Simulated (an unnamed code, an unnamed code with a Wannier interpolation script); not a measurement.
# Settings in Wannier-interpolated G0W0: ThSeO (P4/nmm)

Wanted: errors and cost of interpolated bands of ThSeO (P4/nmm) under coarser or faulty settings.

Program: the unnamed code. Level of theory: maximally localised Wannier functions, LDA, plane waves, PAW. Results are calculated unless marked as measured.

### 1. The structure

It takes space group P4/nmm (No. 129, tetragonal). Conventional cell: a = 4.038 Å, b = 4.038 Å, c = 7.030 Å, α = 90.00°, β = 90.00°, γ = 90.00°. Nearest to Th lie 4 O at 2.38 Å and 6 Se at 3.15 to 3.87 Å and 4 Th at 3.82 Å. Nearest to Se lie 6 Th at 3.15 to 3.87 Å. Nearest to O lie 4 Th at 2.38 Å. Farther neighbours and most contacts between anions are not listed.

The cell and positions come from the Crystallography Open Database and are kept as given unless a step says otherwise. Spin-orbit coupling is left out unless a step names it. The default PAW set here is soft_2. Its files were made with PBE.

### 2. Wannier model on 8×8×4

The input, input.yaml:

```yaml
crystal:
  lattice:
    - [4.038, 0.0, 0.0]
    - [0.0, 4.038, 0.0]
    - [0.0, 0.0, 7.03]
  atoms:
    - { symbol: Th, position: [0.0, 0.5, 0.18] }
    - { symbol: Th, position: [0.5, 0.0, 0.82] }
    - { symbol: Se, position: [0.0, 0.5, 0.63] }
    - { symbol: Se, position: [0.5, 0.0, 0.37] }
    - { symbol: O, position: [0.0, 0.0, 0.0] }
    - { symbol: O, position: [0.5, 0.5, 0.0] }
kpoints:
  mp_grid: { grid: [4, 4, 2] }
hamiltonian:
  xc: lda
scf:
  occupations: { method: fixed }
  n_extra_bands: 60
output:
  wannier:
    kmesh: [8, 8, 4]
    projections:
      - { species: O, l: p, shell: 2 }
      - { species: Se, l: p, shell: 4 }
      - { species: Th, l: f, shell: 5 }
    minimise: true
    write_hr: true
    seedname: w
    conv_tol: 1.0e-07
    max_iter: 4000
    disentanglement:
      window: [6.71, 19.68]
      frozen_window: [6.71, 16.19]
      conv_tol: 1.0e-08
```

Run with:

```
$ dft run input.yaml --threads 16 --pin off --max-ram 27648MiB --backend cpu --events-out ev --progress --plain --runs-dir out
```

Numbers of over 12 decimals in the logs are rounded to 6 here.

The log of the run:

```text
Th: projections on atomic orbitals take those of the free atom [Xe 4f14 5d10] 5f0 6s2 6p6 6d2 7s2, of charge +0.00 (hamiltonian.pseudopotentials.projection_atoms); the dataset's partial waves leave at most 9.8e-5 of an orbital's norm unspanned inside its sphere
scf.n_extra_bands = 60 over 34 filled bands (N_el = 68.0): the run solves 94 bands
Engine: dft, aarch64-unknown-linux-gnu
Pseudopotentials: kind: paw
Pseudopotential: Th, paw, valence charge 12, recommended cutoff 420 eV (normal), Th.paw
Pseudopotential: Se, paw, valence charge 16, recommended cutoff 420 eV (normal), Se.paw
Pseudopotential: O, paw, valence charge 6, recommended cutoff 420 eV (normal), O.paw
Functional definition: SPW92
  exchange = slater_x
  correlation = pw_c
Crystal: 6 atoms, lattice volume = 114.627 Å³
Basis set: ecut = 420 eV, 2255 PW (Γ)
Bands: 94, of which v1, the nominal top of the filled ones, is band 34 counted from 1 (33 counted from 0)
Symmetry: 16 space group operations
Space group: P4/nmm (ITA 129), of the structure as read, at distance tolerance 4.9e-5 Å
k-points: 12 of 32
Non-local potential: Th, projectors of the file, l = 0: 3, l = 1: 2, l = 2: 2, l = 3: 3
Non-local potential: Se, projectors of the file, l = 0: 2, l = 1: 2, l = 2: 3, l = 3: 1
Non-local potential: O, projectors of the file, l = 0: 2, l = 1: 2, l = 2: 1
PAW form: soft (Blöchl's): semilocal exchange-correlation on the pseudo side does not see the compensation charge
PAW frozen core: Th, regenerated for the run's functional, and the local potential with it (the file was generated under x = pbe(κ = 0.804, μ = 0.219515), c = pbe(β = 0.066725))
PAW frozen core: Se, regenerated for the run's functional, and the local potential with it (the file was generated under x = pbe(κ = 0.804, μ = 0.219515), c = pbe(β = 0.066725))
PAW frozen core: O, regenerated for the run's functional, and the local potential with it (the file was generated under x = pbe(κ = 0.804, μ = 0.219515), c = pbe(β = 0.066725))
PAW one-centre angular grid: Th, 590 points (default); XC on 64 Gauss nodes
PAW one-centre angular grid: Se, 590 points (default); XC on 64 Gauss nodes
PAW one-centre angular grid: O, 110 points (default); XC on 64 Gauss nodes
Initial density: superposition of atomic densities (neutral atoms: chi_scale 0, normalization atom), corrected by the library's trained network
Initial wavefunctions: pseudopotential atomic-orbital guess
Functional: x = slater, c = lda
SCF iter   1: F=—  HF=-37634.692313 eV  |F-HF|=—  |Δ(HF+E_count)|=         —  Δρ=1.10e-2  dr2=1.15e-1  ethr=1.77e-3  ⟨swp⟩=4.0  Hψ=3704  notcnv=0  defer=665
preconditioner: auto → Resta (q_TF=auto, 2.501 Å⁻¹)  ε∞=2.1  [insulator: Δε(μ)=0.645 eV  Ē_g=21.889 eV  n_scr=36 (ndim 8)  ℏωp=23.0 eV  f_vac=0.000  ε∞_Penn≈2.1]
SCF iter   2: F=—  HF=-37634.676574 eV  |F-HF|=—  |Δ(HF+E_count)|=   1.57e-2  Δρ=6.35e-3  dr2=3.36e-2  ethr=1.69e-4  ⟨swp⟩=2.0  Hψ=1501  notcnv=0  defer=693
SCF iter   3: F=—  HF=-37634.669863 eV  |F-HF|=—  |Δ(HF+E_count)|=   6.71e-3  Δρ=2.35e-3  dr2=2.27e-3  ethr=4.93e-5  ⟨swp⟩=2.0  Hψ=740  notcnv=0  defer=696
SCF iter   4: F=—  HF=-37634.670141 eV  |F-HF|=—  |Δ(HF+E_count)|=   2.78e-4  Δρ=4.71e-4  dr2=2.95e-4  ethr=3.34e-6  ⟨swp⟩=2.0  Hψ=582  notcnv=0  defer=696
SCF iter   5: F=—  HF=-37634.670114 eV  |F-HF|=—  |Δ(HF+E_count)|=   2.69e-5  Δρ=1.02e-4  dr2=1.02e-5  ethr=4.34e-7  ⟨swp⟩=2.2  Hψ=676  notcnv=0  defer=663
SCF iter   6: F=—  HF=-37634.670110 eV  |F-HF|=—  |Δ(HF+E_count)|=   4.09e-6  Δρ=2.44e-5  dr2=6.13e-7  ethr=1.50e-8  ⟨swp⟩=2.0  Hψ=1045  notcnv=0  defer=639
SCF iter   7: F=-37634.670110 eV  HF=-37634.670110 eV  |F-HF|=1.22e-8  |Δ(HF+E_count)|=   7.11e-8  Δρ=8.92e-6  dr2=5.73e-8  ethr=1.47e-10  ⟨swp⟩=13.2  Hψ=8870  notcnv=0
SCF 1 converged in 7 iterations: F = -37634.670110 eV  dr2 = 5.73e-8
[...]
NSCF: frozen V_eff on 49 k-points
the Wannier pass solved 49 of the 256 points of its mesh, and has the states at the others by symmetry: states obtained by the crystal's operations at points that were solved too leave a residual of 6.22e-13 eV (read by the count's bands and the next), within 6.67e-6 eV
SCF converged after 7 iterations
Free energy (F): -37634.670110 eV
Harris-Foulkes:  -37634.670110 eV  (|F-HF|=1.22e-8)
Internal energy: -37634.670110 eV  (E = F + TS)
E sigma→0 (E₀):  -37634.670110 eV
Fermi energy:    13.229748 eV
--- Per-component energies (eV) ---
  E_band       = -610.225320
  E_kinetic    = 1045.574453
  E_local      = -5746.548373  (includes V_loc(G=0)·N_el)
  E_nonlocal   = -757.210009
  E_hartree    = 2669.498658
  E_xc         = -1130.031830
  E_vxc        = -747.834364  (∫ρ·V_xc dr)
  E_paw        = -27327.536818  (= ΣΔE_a)
  E_vpaw       = 256.792629  (= ΣTr[D̂ρ^β])
  E_aug_tail   = 0.003750  (compensation charges beyond the density's cutoff)
  E_ewald      = -6393.530268
  E_core_change = 5.110326  (= ΣΔE_core)
  E_smearing   = -0.000000  (= −TS)
  E_closure    = 0.000000  (closes the sum)
  Σ components = -37634.670110   (vs F -37634.670110, Δ=0.00e0)
--- Band table (eV; the first three rows and the last of 12) ---
  k-point 0: bands = [... 30 lower, 11.0884, 12.5958, 13.2297, 13.2297, 13.8880, 14.9662, 15.0929, 15.6413, ... 56 higher]
  k-point 1: bands = [... 30 lower, 11.4060, 11.4130, 12.8042, 12.8042, 14.3956, 14.4834, 15.0959, 15.8041, ... 56 higher]
  k-point 2: bands = [... 30 lower, 10.9930, 11.6870, 12.3778, 12.3931, 14.7608, 15.3202, 15.4241, 15.4634, ... 56 higher]
  k-point 11: bands = [... 30 lower, 11.3678, 11.3678, 11.8676, 11.8676, 15.3772, 15.3772, 15.6163, 15.6163, ... 56 higher]
Error: <dir> a combination of the trial orbitals is all but absent from the optimal subspace at ik = 0: its weight there is 5.8e-15 of the largest combination's or less, which the computation cannot tell from zero, so that the projections give no starting gauge (the trial orbitals are those of output.wannier.projections, and ik = 0 is k-point 1 of the .win and .amn files); move output.wannier.disentanglement.frozen_window, whose bands are always kept in the subspace
```

It took 16 s on 16 threads of Arm Neoverse N1, shared host; peak memory 1.5 GiB.

The run ended with an error after its SCF cycle had converged; no result of it is taken.

The program's message: “Error: <dir> a combination of the trial orbitals is all but absent from the optimal subspace at ik = 0: its weight there is 5.8e-15 of the largest combination's or less, which the computation cannot t …”

### 3. Wannier model on 8×8×4

Localised functions give a small Hamiltonian that interpolates between mesh points at no cost.

Changes to input.yaml since step 2:

```diff
@@ -25,2 +25,3 @@
       - { species: Se, l: p, shell: 4 }
+      - { species: Th, l: d, shell: 6 }
       - { species: Th, l: f, shell: 5 }
@@ -32,4 +33,4 @@
     disentanglement:
-      window: [6.71, 19.68]
-      frozen_window: [6.71, 16.19]
+      window: [6.71, 22.1]
+      frozen_window: [6.71, 17.89]
       conv_tol: 1.0e-08
```

The log of the run:

```text
[...]
Crystal: 6 atoms, lattice volume = 114.627 Å³
Basis set: ecut = 420 eV, 2255 PW (Γ)
Bands: 94, of which v1, the nominal top of the filled ones, is band 34 counted from 1 (33 counted from 0)
Symmetry: 16 space group operations
[...]
k-points: 12 of 32
[...]
SCF iter   1: F=—  HF=-37634.692313 eV  |F-HF|=—  |Δ(HF+E_count)|=         —  Δρ=1.10e-2  dr2=1.15e-1  ethr=1.77e-3  ⟨swp⟩=4.0  Hψ=3704  notcnv=0  defer=665
[...]
SCF iter   7: F=-37634.670110 eV  HF=-37634.670110 eV  |F-HF|=1.22e-8  |Δ(HF+E_count)|=   7.11e-8  Δρ=8.92e-6  dr2=5.73e-8  ethr=1.47e-10  ⟨swp⟩=13.2  Hψ=8870  notcnv=0
SCF 1 converged in 7 iterations: F = -37634.670110 eV  dr2 = 5.73e-8
[...]
NSCF: frozen V_eff on 49 k-points
[...]
SCF converged after 7 iterations
Free energy (F): -37634.670110 eV
[...]
Internal energy: -37634.670110 eV  (E = F + TS)
E sigma→0 (E₀):  -37634.670110 eV
Fermi energy:    13.229748 eV
[...]
--- Band table (eV; the first three rows and the last of 12) ---
  k-point 0: bands = [... 30 lower, 11.0884, 12.5958, 13.2297, 13.2297, 13.8880, 14.9662, 15.0929, 15.6413, ... 56 higher]
  k-point 1: bands = [... 30 lower, 11.4060, 11.4130, 12.8042, 12.8042, 14.3956, 14.4834, 15.0959, 15.8041, ... 56 higher]
  k-point 2: bands = [... 30 lower, 10.9930, 11.6870, 12.3778, 12.3931, 14.7608, 15.3202, 15.4241, 15.4634, ... 56 higher]
  k-point 11: bands = [... 30 lower, 11.3678, 11.3678, 11.8676, 11.8676, 15.3772, 15.3772, 15.6163, 15.6163, ... 56 higher]
Wannier search: line search 1 of at most 4000: gauge-dependent spread (as the search counts it) 12.0537968 Å², largest recent change 2.0e0 Å² and fall left 1.3e-2 Å² against conv_tol 1.0e-7 Å², 0 stops escaped
WARN: <dir> 3290 periodic images of 3234 elements of H(R) lie 4.88e-4 to 1.95e-3 Å beyond their element's nearest image, near the 9.77e-4 Å window within which an element is shared among its images; whether they share it moves the interpolated H(k) by 6.0e-3 eV (Frobenius norm, root mean square over the Brillouin zone); at the model's own mesh points H(k) does not change
```

Elapsed: 27 s, on 16 threads; peak memory 1.6 GiB; 4.1 min of CPU time.

This step gave:

- gauge-invariant spread: 58.28 Å²
- diagonal spread: 0.07161 Å²
- off-diagonal spread: 7.967 Å²
- total spread: 66.31 Å²
- least projectability: 0.4531
- localisation steps: 63
- disentanglement steps: 67
- r.m.s. interpolation error: 0.001307 eV
- r.m.s. error near the gap: 0.001399 eV

Near the gap the model misses directly solved bands by 1.4 meV r.m.s. and by 25 meV at most in the window tested. This tests the starting bands, not the corrections carried with them.

Frozen up to 4.66 eV; above it the model need not follow the bands. The electronic bands at the labelled points (eV, zero at the valence-band top):

```
    point  band 31  band 32  band 33  band 34  band 35  band 36  band 37  band 38
        Γ    -2.14    -0.63     0.00     0.00     0.66     1.74     1.86     2.41
  halfway    -2.24    -1.54    -0.85    -0.84     1.53     2.09     2.19     2.23
        X    -1.92    -1.92    -1.41    -1.41     1.84     1.84     2.58     2.58
  halfway    -1.93    -1.93    -1.23    -1.23     2.05     2.05     2.25     2.25
        M    -2.35    -2.35    -1.40    -1.40     1.97     1.97     2.38     2.38
  halfway    -1.95    -1.90    -1.25    -0.83     1.94     2.18     2.28     2.43
        Γ    -2.14    -0.63     0.00     0.00     0.66     1.74     1.86     2.41
  halfway    -2.00    -1.14    -0.20    -0.20     0.82     1.59     1.86     2.47
        Z    -1.82    -1.82    -0.43    -0.43     1.17     1.25     1.87     2.57
  halfway    -1.84    -1.15    -0.97    -0.75     1.79     1.99     2.23     2.30
        R    -1.78    -1.78    -1.30    -1.30     2.04     2.04     2.51     2.51
  halfway    -1.98    -1.98    -1.51    -1.51     2.17     2.17     2.31     2.31
        A    -1.86    -1.86    -1.36    -1.36     2.15     2.15     2.39     2.39
  halfway    -2.53    -1.59    -1.02    -0.94     2.08     2.22     2.29     2.34
        Z    -1.82    -1.82    -0.43    -0.43     1.17     1.25     1.87     2.57
jump to X    -1.92    -1.92    -1.41    -1.41     1.84     1.84     2.58     2.58
  halfway    -1.85    -1.85    -1.34    -1.34     1.96     1.96     2.55     2.55
        R    -1.78    -1.78    -1.30    -1.30     2.04     2.04     2.51     2.51
jump to M    -2.35    -2.35    -1.40    -1.40     1.97     1.97     2.38     2.38
  halfway    -2.09    -2.09    -1.38    -1.38     2.04     2.04     2.39     2.39
        A    -1.86    -1.86    -1.36    -1.36     2.15     2.15     2.39     2.39
```

The same for Kohn-Sham, solved directly:

```
point  band 31  band 32  band 33  band 34  band 35  band 36  band 37  band 38
    Γ    -2.14    -0.63     0.00     0.00     0.66     1.74     1.86     2.41
    X    -1.92    -1.92    -1.41    -1.41     1.84     1.84     2.58     2.58
    M    -2.35    -2.35    -1.40    -1.40     1.97     1.97     2.38     2.38
    Γ    -2.14    -0.63     0.00     0.00     0.66     1.74     1.86     2.41
    Z    -1.82    -1.82    -0.43    -0.43     1.17     1.25     1.87     2.57
    R    -1.78    -1.78    -1.30    -1.30     2.04     2.04     2.51     2.51
    A    -1.86    -1.86    -1.36    -1.36     2.15     2.15     2.39     2.39
    Z    -1.82    -1.82    -0.43    -0.43     1.17     1.25     1.87     2.57
    X    -1.92    -1.92    -1.41    -1.41     1.84     1.84     2.58     2.58
    R    -1.78    -1.78    -1.30    -1.30     2.04     2.04     2.51     2.51
    M    -2.35    -2.35    -1.40    -1.40     1.97     1.97     2.38     2.38
    A    -1.86    -1.86    -1.36    -1.36     2.15     2.15     2.39     2.39
```

### 4. Wannier model on 4×4×2

Changes to input.yaml since step 3:

```diff
@@ -21,3 +21,3 @@
   wannier:
-    kmesh: [8, 8, 4]
+    kmesh: [4, 4, 2]
     projections:
```

The log of the run:

```text
[...]
Crystal: 6 atoms, lattice volume = 114.627 Å³
Basis set: ecut = 420 eV, 2255 PW (Γ)
Bands: 94, of which v1, the nominal top of the filled ones, is band 34 counted from 1 (33 counted from 0)
Symmetry: 16 space group operations
[...]
k-points: 12 of 32
[...]
SCF iter   1: F=—  HF=-37634.692313 eV  |F-HF|=—  |Δ(HF+E_count)|=         —  Δρ=1.10e-2  dr2=1.15e-1  ethr=1.77e-3  ⟨swp⟩=4.0  Hψ=3704  notcnv=0  defer=665
[...]
SCF iter   7: F=-37634.670110 eV  HF=-37634.670110 eV  |F-HF|=1.22e-8  |Δ(HF+E_count)|=   7.11e-8  Δρ=8.92e-6  dr2=5.73e-8  ethr=1.47e-10  ⟨swp⟩=13.2  Hψ=8870  notcnv=0
SCF 1 converged in 7 iterations: F = -37634.670110 eV  dr2 = 5.73e-8
[...]
SCF converged after 7 iterations
Free energy (F): -37634.670110 eV
[...]
Internal energy: -37634.670110 eV  (E = F + TS)
E sigma→0 (E₀):  -37634.670110 eV
Fermi energy:    13.229748 eV
[...]
--- Band table (eV; the first three rows and the last of 12) ---
  k-point 0: bands = [... 30 lower, 11.0884, 12.5958, 13.2297, 13.2297, 13.8880, 14.9662, 15.0929, 15.6413, ... 56 higher]
  k-point 1: bands = [... 30 lower, 11.4060, 11.4130, 12.8042, 12.8042, 14.3956, 14.4834, 15.0959, 15.8041, ... 56 higher]
  k-point 2: bands = [... 30 lower, 10.9930, 11.6870, 12.3778, 12.3931, 14.7608, 15.3202, 15.4241, 15.4634, ... 56 higher]
  k-point 11: bands = [... 30 lower, 11.3678, 11.3678, 11.8676, 11.8676, 15.3772, 15.3772, 15.6163, 15.6163, ... 56 higher]
[...]
```

The job ended after 6.8 s (16 threads; peak memory 1.2 GiB).

This step gave:

* gauge-invariant spread: 51.85 Å²
* diagonal spread: 0.06518 Å²
* off-diagonal spread: 8.163 Å²
* total spread: 60.08 Å²
* least projectability: 0.4531
* localisation steps: 57
* disentanglement steps: 33
* r.m.s. interpolation error: 0.01474 eV
* r.m.s. error near the gap: 0.01595 eV

Near the gap the model misses directly solved bands by 15.9 meV r.m.s. and by 191 meV at most in the window tested. This tests the starting bands, not the corrections carried with them.

(Continued in part 2 of 2.)

[Paths, hosts, dates, memory and timing lines, banners, echoed tables and standing remarks are left out of the program output.]

[Logs are printed without paths, hosts, clocks, repeated set-up lines and the standing remarks that a program may print on its own settings, such as how far it seeks lower states.]

[Runs of the session that timed out or met a known fault of the program may be left out.]

[Hosts, paths, dates, database ids (printed as entryN), source tags and the programs' standing remarks are cut or masked in the printed files.]
